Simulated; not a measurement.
# Bands by layer and vacuum level of bilayer T-TiBr2, part 2 of 2

Aim: the bands that angle-resolved photoemission would see on bilayer T-TiBr2, and the vacuum level.

DFT, r2SCAN, plane-wave PAW, default files, scalar-relativistic (the session's first sound run).

So far, work function, upper face (eV): step 3 (relaxation) 3.96.

## Step 4: Bands by layer (continued)

The DOS has structure finer than the step of the table below, so its rows give means over 1 eV, whole bins alone (the curve runs from -19.8 to 2.08 eV). Peaks (eV: height): total -17.2: 18.5, -6.4: 9.33, -4.5: 12.3, 1.8: 10.1; Br 4p -6.4: 8.09, -4.5: 11.0; Ti 3d -4.8: 1.17, 0.4: 3.93, 1.3: 2.72, 1.8: 8.29; Ti 4s -17.7: 0.624, -6.6: 0.607; Ti 4p* -6.4: 0.124, -4.5: 0.120, 1.3: 0.196, 1.8: 0.446.

* holds the states left over by the projection beside any projected weight of its own. DOS against E, zero at the Fermi level; means over each step; values in states/eV/cell:

```csv
E (eV),total,Br 4p,Ti 3d,Ti 4s,Ti 4p*,Br 4s
-19,0,0,0,0,0,0
-18,1.91,0.0106,0.0162,0.319,0.00441,1.56
-17,6.09,0.0300,0.222,0.149,0.0148,5.67
-16,0,0,0,0,0,0
-15,0,0,0,0,0,0
-14,0,0,0,0,0,0
-13,0,0,0,0,0,0
-12,0,0,0,0,0,0
-11,0,0,0,0,0,0
-10,0,0,0,0,0,0
-9,0,0,0,0,0,0
-8,0.00201,0.00151,2.0e-4,2.8e-4,1.1e-5,0
-7,3.31,2.68,0.210,0.327,0.0283,0.0620
-6,5.65,4.95,0.372,0.187,0.0736,0.0697
-5,10.7,9.47,1.02,0.0467,0.103,0.0661
-4,4.19,3.86,0.264,0.00947,0.0412,0.0123
-3,0.146,0.144,0.00178,2.5e-5,0.00103,2.4e-5
-2,0.0403,0.00270,0.0362,1.8e-4,0.00111,1.7e-4
-1,2.31,0.187,2.07,0.00416,0.0427,0.00397
0,3.39,0.246,3.09,0.0196,0.0323,0.00135
1,2.06,0.125,1.80,0.00737,0.125,0.00451
```

Simulated valence spectra by photon energy, shown to 13 eV, since a deeper line would dwarf them at some energies; the 100 % can be that line's tail at the edge; this run's widths, added to any smearing of the DOS itself: Gaussian 0.2 eV, Lorentzian 0.2 eV plus 0.05 an eV of depth. The intensity by binding energy, zero at the Fermi level; values in % of the maximum within 13 eV:

```csv
binding energy (eV),21.2 eV,40.8 eV,150 eV,1486.7 eV,8047.8 eV
-1,0.985,2.60,2.60,0.687,0.735
0,13.7,56.4,55.2,4.20,2.66
1,18.1,73.6,72.1,5.75,3.81
2,3.01,6.09,6.07,2.41,2.45
3,6.22,6.55,6.59,6.21,6.32
4,41.7,38.8,38.7,42.0,41.8
5,97.7,98.4,98.2,97.0,96.8
6,52.3,50.0,50.4,53.2,54.2
7,28.4,26.7,28.0,30.9,33.1
8,4.38,4.28,4.56,4.83,5.42
9,1.77,1.80,2.05,2.13,2.69
10,0.998,1.08,1.37,1.41,2.10
11,0.649,0.771,1.15,1.18,2.09
12,-,0.631,1.16,1.20,2.46
```

Maxima picked by a test of local sharpness, so broad peaks and shoulders can be missing; peaks within 0.45 eV of a curve's cut are left out. Valence peaks, by row:

```csv
photon energy (eV),binding energy (eV),height (% of the maximum within 13 eV),main shell,its share (%)
21.2,6.35,58.29,Br 4p,95.41
21.2,4.8,100,Br 4p,93.27
21.2,0.3,21.76,Ti 3d,84.46
40.8,17.3,14.82,Br 4s,64.38
40.8,6.35,53.3,Br 4p,75.8
40.8,4.85,100,Br 4p,67.92
40.8,0.75,87.05,Ti 3d,97.14
40.8,0.3,89.59,Ti 3d,97.21
150,17.3,61.53,Br 4s,91.08
150,6.35,54.72,Br 4p,73.68
150,4.85,100,Br 4p,67.69
150,0.75,85.26,Ti 3d,96.93
150,0.3,87.71,Ti 3d,97.04
1487,17.3,65.77,Br 4s,98.31
1487,6.35,61.38,Br 4p,95
1487,4.8,100,Br 4p,97.66
8048,17.3,177.3,Br 4s,99.18
8048,6.4,64.3,Br 4p,89.65
8048,4.8,100,Br 4p,96.65
```

The planar mean, electrostatic potential oscillates, so the rows of the table below give means over windows of 1 Å about each position, cut where the curve ends. Its maxima inside the range that stand out by 2 % of the span (Å: eV): 8.2: -4.84, 9.9: -4.81, 12.4: 3.41, 14.8: -4.81, 16.5: -4.84. Its minima: 7.5: -11.8, 9.1: -8.76, 10.7: -11.8, 14.0: -11.8, 15.6: -8.76, 17.3: -11.8.

From the Fermi level. Table of planar mean, electrostatic potential by z; means over each step:

z (Å), planar mean, electrostatic potential (eV) and a bar from the least value:
```
        0        3.9 ##############################
        1        3.9 ##############################
        2        3.9 ##############################
        3        3.9 ##############################
        4        3.9 ##############################
        5        3.9 ##############################
        6        3.2 #############################
        7       -5.7 #########
        8       -7.9 ####
        9       -7.9 #####
       10       -7.0 #######
       11       -8.2 ####
       12        2.5 ###########################
       13        0.9 #######################
       14      -10.0 
       15       -6.5 #######
       16       -7.1 ######
       17       -9.5 #
       18       -2.2 #################
       19        3.6 #############################
       20        3.9 ##############################
       21        3.9 ##############################
       22        3.9 ##############################
       23        3.9 ##############################
       24        3.9 ##############################
```

Shapes are the site's partial DOS without matrix elements, which overweights lines from ligand s bands. Table of intensity by emission energy less the core level's binding energy, zero at the Fermi level; read off at these points; values in % of the unpolarised maximum:

```csv
emission energy less the core level's binding energy (eV),Br K-beta valence,"Br K-beta valence, E along x","Br K-beta valence, E along y","Br K-beta valence, E along z",Br L3-N1,Ti L-alpha
-19.0,1.49,1.48,1.48,1.51,32.2,0.712
-18.0,1.78,1.77,1.77,1.81,78.0,2.79
-17.0,2.08,2.07,2.07,2.12,92.8,4.61
-16.0,2.39,2.38,2.38,2.42,42.1,1.28
-15.0,2.83,2.82,2.82,2.86,17.6,0.480
-14.0,3.48,3.47,3.47,3.50,9.16,0.308
-13.0,4.43,4.42,4.42,4.45,5.57,0.267
-12.0,5.85,5.84,5.84,5.86,3.75,0.280
-11.0,8.11,8.11,8.11,8.11,2.72,0.338
-10.0,12.0,12.0,12.0,11.9,2.12,0.464
-9.0,19.4,19.5,19.5,19.2,1.80,0.761
-8.0,34.5,34.7,34.7,33.9,1.91,1.99
-7.0,61.1,61.0,61.0,61.3,2.98,9.47
-6.0,88.6,86.0,86.0,93.7,3.28,18.4
-5.2,99.8,96.5,96.5,106,2.82,33.1
-5.1,100.0,96.8,96.8,106,2.76,34.6
-5.0,99.7,96.9,96.9,105,2.70,35.5
-4.0,77.6,78.9,78.9,75.0,1.62,15.5
-3.0,44.2,46.1,46.1,40.3,0.896,3.66
-2.0,24.6,25.6,25.6,22.7,0.667,10.8
-1.0,15.9,16.3,16.3,14.9,0.591,82.4
0.0,10.9,11.2,11.2,10.4,0.465,64.3
1.0,7.42,7.53,7.53,7.12,0.379,4.14
```

Sums over each group's atoms; left-over states aren't shared out by site. Site centres, by row:

```csv
group,element,shell,occupied states,centre of occupied part (eV),centre up to the window's top (eV)
layer 1,Br,4s,1.86,-17.01,-16.88
layer 1,Br,4p,5.369,-5.231,-5.001
layer 2,Ti,4s,0.5226,-11.42,-10.98
layer 2,Ti,3d,2.854,-2.855,-0.6063
layer 3,Br,4s,1.86,-17.03,-16.89
layer 3,Br,4p,5.366,-5.273,-5.049
other layers,Br,4s,3.72,-17.02,-16.88
other layers,Br,4p,10.73,-5.252,-5.025
other layers,Ti,4s,0.5226,-11.42,-10.98
other layers,Ti,3d,2.855,-2.855,-0.6063
```

Shapes are the site's partial DOS without matrix elements, which overweights lines from ligand s bands. Emission peaks, by row:

```csv
line,energy (eV),height (%)
Br K-beta valence,-5.1,100
"Br K-beta valence, E along x",-5.05,96.94
"Br K-beta valence, E along y",-5.05,96.94
"Br K-beta valence, E along z",-5.2,106.5
Br L3-N1,-17.35,100
Ti L-alpha,-17.25,5.059
Ti L-alpha,-4.9,35.95
Ti L-alpha,-0.55,100
```

Table of broadened DOS, unweighted empty DOS by E, zero at the Fermi level; read off at these points:

E (eV), broadened DOS, unweighted empty DOS (states/eV/cell) and a bar:
```
   -0.925       0.00 
   -0.825       0.00 
   -0.725       0.00 
   -0.625       0.01 
   -0.525       0.03 
   -0.425       0.09 #
   -0.325       0.23 ##
   -0.225       0.51 ####
   -0.125       0.94 #######
   -0.025       1.51 ###########
    0.075       2.12 ###############
    0.175       2.64 ###################
    0.275       2.97 #####################
    0.375       3.04 ######################
    0.475       2.87 ####################
    0.575       2.53 ##################
    0.675       2.17 ###############
    0.775       1.89 #############
    0.875       1.78 #############
    0.975       1.83 #############
    1.075       2.03 ##############
    1.175       2.33 #################
    1.275       2.75 ####################
    1.375       3.36 ########################
    1.475       4.22 ##############################
```

Recipe: projected DOS times atomic cross section and asymmetry factor (linear light, 54.7° from the polarisation), occupied states only, Fermi edge at 300 K, a Lorentzian width of 0.2 eV growing by 0.05 eV per eV of binding energy, and a resolution of 0.2 eV. Each atom is damped by exp[−depth/(λ cos θ)], θ = 75° from the normal, λ from the universal curve. Curves are cut 10 eV under the photon energy, above any shell that the free atom's threshold puts out of reach, or at the lower edge of the window: 11.2 eV at 21.2 eV, 19.9 eV at 40.8 eV, 19.9 eV at 150 eV, 19.9 eV at 1486.7 eV and 19.9 eV at 8047.8 eV. A star in tables and legends marks shells that hold the states left over by the projection (0.7 % of the filled ones), a stand-in for orbitals that the files don't project on. Matrix elements of the solid and inelastic losses aren't modelled, nor non-dipole terms, which matter above 3 keV.

How the area divides among the shells (%):

```csv
shell,21.2 eV,40.8 eV,150 eV,1486.7 eV,8047.8 eV
Br 4s,0.0,4.6,22.1,32.2,57.1
Br 4p,85.3,44.1,36.2,65.2,41.9
Ti 3d,14.6,51.0,41.0,1.7,0.1
```

Regions along c: top from 14.8 to 21.2 Å, middle from 11.2 to 13.6 Å. The middle region lies between layers and holds no atom.

States with weight above 0.08 nearest the zero at Γ of the zone, within the window kept, -7.3 to 2.4 eV (levels that the program groups as degenerate share a row):

```csv
E (eV),"weight, total","weight, top","weight, middle",spin
-0.86,2.00,0.00,0.01,up
-0.86,2.00,1.86,0.01,down
-0.44,1.00,0.00,0.04,up
-0.44,1.00,0.82,0.04,down
1.27,1.00,0.01,0.05,down
1.27,1.00,0.81,0.05,up
1.78,2.00,0.13,0.09,up
1.78,2.00,1.58,0.09,down
1.81,2.00,0.12,0.01,down
1.81,2.00,1.69,0.01,up
```

The largest force component on a free atom is 0.027 eV/Å, so the atoms are at rest for these settings too. The work function differs by 0.08 eV from that of the relaxation's coarser mesh, a measure of the mesh error. At the Fermi level the DOS is 3.63 states/eV a cell, and on the broadened curves Ti 3d holds 92 % of the total there.

## Step 5: With PBEsol

This step: DFT, PBEsol, plane-wave PAW, default files, scalar-relativistic.

The run is repeated with PBEsol on the same cell, to see how much the levels hang on the functional.

Input file input.yaml:

```yaml
crystal:
  lattice:
    - [3.6289999998, 0.0, 0.0]
    - [-1.8144999999, 3.1428061902, 0.0]
    - [0.0, 0.0, 24.738]
  atoms:
    - { symbol: Br, position: [0.3333333333, 0.6666666667, 0.6979922461] }
    - { symbol: Ti, position: [0.0, 0.0, 0.6319997332], spin: -0.6 }
    - { symbol: Br, position: [0.6666666667, 0.3333333333, 0.5661785716] }
    - { symbol: Br, position: [0.3333333333, 0.6666666667, 0.4338202988] }
    - { symbol: Ti, position: [0.0, 0.0, 0.3680003989], spin: 0.6 }
    - { symbol: Br, position: [0.6666666667, 0.3333333333, 0.3020087513] }
magnetization:
  spin_polarized: true
kpoints:
  mp_grid: { grid: [12, 12, 1] }
scf:
  occupations: { method: fermi_dirac, width: 0.02 }
  n_extra_bands: 8
hamiltonian:
  xc: pbesol
  pseudopotentials: { kind: paw }
output:
  forces: true
  write_potential: true
  volumetric_format: []
  eigenstates:
    kpoints:
      - [0.33333333, 0.33333333, 0.0]
      - [0.31666667, 0.31666667, 0.0]
      - [0.3, 0.3, 0.0]
      - [0.28333333, 0.28333333, 0.0]
      - [0.26666667, 0.26666667, 0.0]
      - [0.25, 0.25, 0.0]
      # [... 40 more points ...]
      - [0.36666667, 0.26666667, 0.0]
      - [0.35, 0.3, 0.0]
    e_range: [-8.0, 6.0]
    unfold:
      supercell_matrix: [[1, 0, 0], [0, 1, 0], [0, 0, 1]]
      layers:
        axis: 3
        edges: [0.141483, 0.401589, 0.450794, 0.549206, 0.598411, 0.858517]
```

On the command line:

```console
> dft run input.yaml --threads 4 --pin off --max-ram 8192MiB --backend cpu --events-out ev --progress --plain --runs-dir out
```

Elapsed: 33 s, on 4 threads of Arm Neoverse V2, shared host; peak memory 0.85 GiB.

Numbers from this step:

| Item | Value |
| --- | --- |
| free energy | -15900.0659 eV |
| energy at zero smearing | -15900.0620 eV |
| smearing term TS | 0.007665 eV |
| Fermi energy | 2.440 eV |
| absolute magnetization | 2.957 μB |
| site moments | -0.008561, -1.087, -0.008710, 0.008710, 1.087, 0.008561 μB |
| work function, upper face | 3.701 eV |
| work function, lower face | 3.701 eV |

A(k,E), total, spin up over k along the path and E. Zero: Fermi level.

Ten even steps from '_' (0.1 eV⁻¹) to '@' (8.8 eV⁻¹), each cell a mean:
```
================--------------------====++**++++++++++++====
**++----::--==++++==============++****++==::::::::::----++**
..::========----==++++======++++==--....................::..
::::::::::------::::::::::::::::::::::------::::::--====--::
==----::........::::..........::--==----::........::....::==
____..::::----------==========--::..______........____....__
________________________..____............________....______
________________________________________..........__________
____________________________________________________________
____________________________________________________________
____________________________________________________________
__________________..::++**++--..____________________________
______________..--==++--::--++==----....____________________
__________::==++++**++++++++++**++==++====------::..________
....::--==**##****++++++++++++++**++++******++++**++--......
**########++------::::::::::::::----::::--==++****%%@@%%##**
++++****==--------::..______....::----::::----------==**++++
++++--::--====::..______________..::==--::....____....::++++
##**++==++==--::::......__......::::--====--::::::----==++##
..::::::::........::..........::........----::::::------::..
____________________..........____________..::--::::..______
____________________________________________________________
```
Columns: k along the path (Å⁻¹) from 0 to 2.73; rows upwards: E (eV) from -7.7 to 1.77.

Peaks of A(k,E) at the labelled points: for each region the eleven nearest the zero at most, each over 6 % of that point's highest, and the highest may be left out; weight and spread sum the levels within three half widths or 0.3 eV, so near peaks share levels. Peaks of the spectral function, the first 40 of 71 rows:

```csv
point,weight on,E (eV),A (1/eV),weight near the peak,rms spread of levels (eV)
K,total,-6.12,18.68,12,0.114
K,total,-5.02,14.33,12,0.215
K,total,0,12.66,6,0.028
K,total,1.14,13.98,10,0.143
K,total,1.38,12.35,10,0.143
K,top,-6.08,5.365,3.451,0.116
K,top,-5.02,4.633,3.712,0.212
K,top,0,5.774,2.74,0.028
K,top,1.14,6.302,4.492,0.143
K,top,1.38,5.52,4.492,0.143
K,middle,-6.16,1.78,1.07,0.102
K,middle,-4.98,2.436,1.642,0.134
K,middle,-0.02,0.277,0.124,0.013
K,middle,1.12,0.412,0.323,0.157
K,middle,1.4,0.443,0.323,0.157
Γ,total,-6.98,4.752,2,0
Γ,total,-6.5,4.802,2,0
Γ,total,-4.84,5.956,6,0.219
Γ,total,-4.24,16.46,10,0.097
Γ,total,-3.24,17.03,8,0.025
Γ,total,-0.58,13.12,6,0.004
Γ,total,0.6,11.48,6,0.078
Γ,total,1.16,10.04,4,0
Γ,total,1.68,9.481,4,0
Γ,top,-6.98,1.492,0.615,0
Γ,top,-6.5,1.808,0.77,0
Γ,top,-4.84,1.936,1.923,0.22
Γ,top,-4.26,5,3.047,0.096
Γ,top,-3.24,4.659,2.176,0.025
Γ,top,-0.58,5.814,2.668,0.004
Γ,top,0.6,5.116,2.648,0.077
Γ,top,1.16,4.24,1.68,0
Γ,top,1.68,4.042,1.707,0
Γ,middle,-6.98,1.103,0.49,0
Γ,middle,-6.5,0.677,0.267,0
Γ,middle,-4.86,1.001,0.405,0
Γ,middle,-4.2,1.679,0.939,0.097
Γ,middle,-3.24,1.443,0.674,0.025
Γ,middle,-0.58,0.254,0.11,0.004
Γ,middle,0.46,0.266,0.119,0.059
```

The planar mean, electrostatic potential oscillates, so the rows of the table below give means over windows of 1 Å about each position, cut where the curve ends. Its maxima inside the range that stand out by 2 % of the span (Å: eV): 8.2: -4.82, 9.9: -4.78, 12.4: 3.24, 14.8: -4.78, 16.5: -4.82. Its minima: 7.6: -11.9, 9.1: -8.78, 10.7: -12.0, 14.0: -12.0, 15.7: -8.78, 17.2: -11.9.

From the Fermi level. The planar mean, electrostatic potential by z; means over each step:

```csv
z (Å),"planar mean, electrostatic potential (eV)"
0,3.70
1,3.70
2,3.70
3,3.70
4,3.70
5,3.67
6,3.03
7,-5.94
8,-7.96
9,-7.90
10,-6.99
11,-8.40
12,2.32
13,0.650
14,-10.1
15,-6.56
16,-7.13
17,-9.57
18,-2.41
19,3.41
20,3.69
21,3.70
22,3.70
23,3.70
24,3.70
```

Levels are drawn here with a half width of 0.15 eV, so heights of A(k,E) don't compare between steps with other widths.

The two runs compared:

```csv
quantity,this run,base run,difference
"work function, upper face (eV)",3.701,3.8842,-0.183
"work function, lower face (eV)",3.701,3.8842,-0.183
```

The two runs differ clearly in the work function, upper face: 3.70 eV against 3.88 eV.

The cell carries a net spin moment of 0.00 μB and an absolute one of 2.96 μB, so the moments cancel.

## Step 6: Outcome

- work function: 3.88 eV

What this shows: The Fermi level of bilayer T-TiBr2 lies 3.88 eV below the vacuum. At 21.2 eV the valence spectrum has its highest listed peaks within 10.8 eV at 4.8 eV (Br 4p) and 6.3 eV (Br 4p). At 1486.7 eV the valence spectrum has its highest listed peaks within 13 eV at 4.8 eV (Br 4p) and 6.3 eV (Br 4p). The shell named is the one with most of the intensity, cross sections included, not always the one with most states there. In the main run, from 1486.7 eV towards hard X-rays the Br 4s share grows by 25 points, as its cross section falls more slowly with photon energy than those of the shells it gains on. With PBEsol, the work function moves from 3.88 to 3.70 eV. The state is magnetic, reached from one typed start; no other magnetic start was tried. The in-plane lattice is the parent's, not this functional's own. Small or evenly spaced maxima in the DOS and spectra can be ripples of the k-mesh. r²SCAN tends to overstate moments in itinerant metals.

[Logs are printed without paths, hosts, clocks, repeated set-up lines and the standing remarks that a program may print on its own settings, such as how far it seeks lower states.]

[Hosts, paths, dates, database ids (printed as entryN), source tags and the programs' standing remarks are cut or masked in the printed files.]

[Maps of the electrostatic potential energy from the program leave out the sawtooth potential of an applied field or a dipole correction, so their vacuum need not be flat; work functions include it.]
